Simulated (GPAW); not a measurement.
Computed O K edges (GPAW, LDA (with +U on some cations), full core hole (charged cell), supercells with 5.1 to 5.9 Å between holes, Gaussian full width 0.9 eV up to 4 eV, rising linearly to 3.5 eV at 25 eV, without spin-orbit coupling) of these absorbers are given in random order:
A. VBrO (Pmmn): 2 V at 1.97 Å and 2 V at 2.07 Å (4-fold, site symmetry mm2)
B. CoBiO3 (P4mm): 2 Co at 1.89 Å and 2 Bi at 2.35 Å (4-fold, site symmetry 2mm)
C. CrCuO2 (R-3m): 1 Cu at 1.85 Å and 3 Cr at 1.99 Å (distorted tetrahedral, site symmetry 3m)

Energy from 524.8 eV of photon energy (total-energy differences plus the lowest empty eigenvalue of the charged cell, nothing else added); mean of 1 over the first 20 eV. In the free atom LDA prices this hole about 4 eV below PBE, which is itself good to a few eV.

```csv
E (eV),spectrum 1,spectrum 2,spectrum 3
-2.0,0.00,0.00,0.00
-1.0,0.00,0.00,0.00
0.0,0.00,0.23,0.00
1.0,0.06,0.70,0.16
2.0,1.32,1.46,0.74
3.0,1.54,2.55,2.35
4.0,1.52,0.68,1.53
5.0,1.04,0.14,0.38
6.0,0.27,0.00,0.38
7.0,0.46,0.07,1.06
8.0,0.58,0.45,1.03
9.0,0.89,1.49,1.11
10.0,1.40,2.02,1.24
11.0,1.65,1.62,1.18
12.0,1.81,1.81,1.17
13.0,1.52,1.47,1.16
14.0,1.16,0.86,1.12
15.0,0.78,0.64,0.91
16.0,0.48,0.64,0.77
17.0,0.46,0.82,0.74
18.0,0.69,0.96,0.80
19.0,0.90,0.93,0.92
20.0,0.84,0.91,0.94
21.0,0.67,0.85,0.83
22.0,0.53,0.68,0.70
23.0,0.40,0.52,0.63
24.0,0.33,0.45,0.62
25.0,0.37,0.46,0.62
26.0,0.47,0.50,0.61
27.0,0.58,0.57,0.60
28.0,0.67,0.64,0.61
29.0,0.75,0.68,0.67
30.0,0.81,0.69,0.73
31.0,0.87,0.72,0.77
32.0,0.92,0.81,0.77
```

Which spectrum belongs to which crystal?

Spectrum 1 is C (rising edge 526.5 eV, maxima 1.0 eV (1.87) and 10.4 eV (1.81) above its zero). Spectrum 2 is B (rising edge 525.4 eV, maxima 2.7 eV (2.82) and 9.8 eV (2.05) above its zero). Spectrum 3 is A (rising edge 526.8 eV, maxima 2.3 eV (2.36) and 9.1 eV (1.24) above its zero). After the best relative shift (up to 4 eV allowed) the most alike pair, CrCuO2 (R-3m) and VBrO (Pmmn), differs by 33 % r.m.s., the least alike, CoBiO3 (P4mm) and VBrO (Pmmn), by 36 %. Between 0 and 20 eV on the axis shown, these two part most near 7.2 eV, where VBrO (Pmmn) is higher by 1.0. The rising edges span 1.4 eV, lowest for CoBiO3 (P4mm).

The hole lies in one spin channel, while the script sums the empty states of both and takes the lower zero; where the two channels are split, this blurs and shifts the curve. The spins start ferromagnetically in a simple order, which needn't be the measured one; gap and edge can depend on it. The spins start antiferromagnetically in a simple order, which needn't be the measured one; gap and edge can depend on it. Lifetime broadening is put in by hand, and intensities beyond about 20 eV depend on it. Meshes are coarse enough for small ripples in VBrO (Pmmn), CoBiO3 (P4mm) and CrCuO2 (R-3m). All cells keep the holes under 6.5 Å apart, so shapes are probably not fully converged. CoBiO3 (P4mm) has several inequivalent sites of the absorber; only the listed one is shown, while a measurement adds them all. The structures are entries of the Crystallography Open Database and the Materials Project (computed), used as given.

Wall times in the study that this comes from, which may hold more runs than are used here (GPAW, LDA+U, spin-polarised, cutoff 500 eV), on shared hosts:

| run | formula | atoms | k-mesh | spectrum's k-mesh | empty bands | core hole | hardware | runs | wall time |
| --- | --- | --- | --- | --- | --- | --- | --- | --- | --- |
| SCF | CrCuO2 | 4 | 10×10×10 | – | – | – | 4 MPI ranks of Arm Neoverse V2 | 1 | 2.7 min |
| SCF | CrCuO2 | 16 | 3×3×3 | – | – | – | 4 MPI ranks of Arm Neoverse V2 | 1 | 77 s |
| core-level spectrum | CrCuO2 | 16 | 3×3×3 | 3×3×3 | 127 | FCH | 4 MPI ranks of Arm Neoverse V2 | 1 | 3.4 min |
| SCF | CoBiO3 | 10 | 3×3×3 | – | – | – | 4 MPI ranks of Intel Xeon Platinum 8488C (Sapphire Rapids) | 2 | 63 to 66 s each |
| core-level spectrum | CoBiO3 | 10 | 3×3×3 | 4×4×4 | 79 | FCH | 4 MPI ranks of Intel Xeon Platinum 8488C (Sapphire Rapids) | 1 | 2.4 min |
| SCF | VBrO | 6 | 5×5×2 | – | – | – | 4 MPI ranks of Arm Neoverse V1 | 1 | 30 s |
| SCF | VBrO | 12 | 3×3×3 | – | – | – | 4 MPI ranks of Arm Neoverse V1 | 1 | 100 s |
| core-level spectrum | VBrO | 12 | 3×3×3 | 3×3×3 | 151 | FCH | 4 MPI ranks of Arm Neoverse V1 | 1 | 13 min |

[Logs are printed without paths, hosts, clocks, repeated set-up lines and the standing remarks that a program may print on its own settings, such as how far it seeks lower states.]

[Hosts, paths, dates, database ids (printed as entryN), source tags and the programs' standing remarks are cut or masked in the printed files.]
